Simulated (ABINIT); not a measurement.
An input for ABINIT 10.8.3 (LiTaO3 (R3c)):

```
acell 3*1.0 Angstrom
rprim 
  2.576999999999 1.487831643701 4.594333333300
  -2.576999999999 1.487831643701 4.594333333300
  -0.000000000000 -2.975663287402 4.594333333300
ntypat 3
znucl 3 73 8
natom 10
typat 1 1 2 2 3 3 3 3 3 3
xred 
  0.280800000000 0.280800000000 0.280800000000
  0.780800000000 0.780800000000 0.780800000000
  0.000900000000 0.000900000000 0.000900000000
  0.500900000000 0.500900000000 0.500900000000
  0.119270000000 0.363700000000 0.726430000000
  0.726430000000 0.119270000000 0.363700000000
  0.363700000000 0.726430000000 0.119270000000
  0.226430000000 0.863700000000 0.619270000000
  0.863700000000 0.619270000000 0.226430000000
  0.619270000000 0.226430000000 0.863700000000
pp_dirpath "pseudos"
pseudos "Li.upf, Ta.upf, O.upf"
ecut 36
ngkpt 2 2 2
nshiftk 1
shiftk 0 0 0
kptopt 1
chksymbreak 0
istwfk *1
occopt 1
irdwfk 1
optdriver 4
nband 199
gwcalctyp 2
ecutsigx 36
symsigma 1
nkptgw 4
kptgw 
  0.0000000000 0.0000000000 0.0000000000
  0.5000000000 0.0000000000 0.0000000000
  0.5000000000 0.5000000000 0.0000000000
  0.5000000000 0.5000000000 0.5000000000
bdgw 
  17 40
  17 40
  17 40
  17 40
ecuteps 3.9
irdscr 1
indata_prefix "in"
outdata_prefix "out"
tmpdata_prefix "tmp"
```

```sh
OMP_NUM_THREADS=1 mpirun -n 4 abinit run.abi > log
```

Question: How long will it take on 4 MPI ranks of Arm Neoverse V1, shared host, and how much memory?

It took 81 s; on shared hardware allow 40 s to 2.7 min. Peak host memory was 2.4 GiB.

[Paths, hosts, dates, memory and timing lines, banners, echoed tables and standing remarks are left out of the program output.]

[Logs are printed without paths, hosts, clocks, repeated set-up lines and the standing remarks that a program may print on its own settings, such as how far it seeks lower states.]

[Runs of the session that timed out or met a known fault of the program may be left out.]

[Hosts, paths, dates, database ids (printed as entryN), source tags and the programs' standing remarks are cut or masked in the printed files.]

[G0W0 gaps are taken among the corrected bands and points alone; a level outside them can change the order at an edge.]

[Where the unnamed code stands beside ABINIT at settings called matched, ABINIT's density can come from a denser mesh and the files from another edition; pairs whose starting gaps differed by over 0.03 eV were left out, so agreement reads better than it is.]
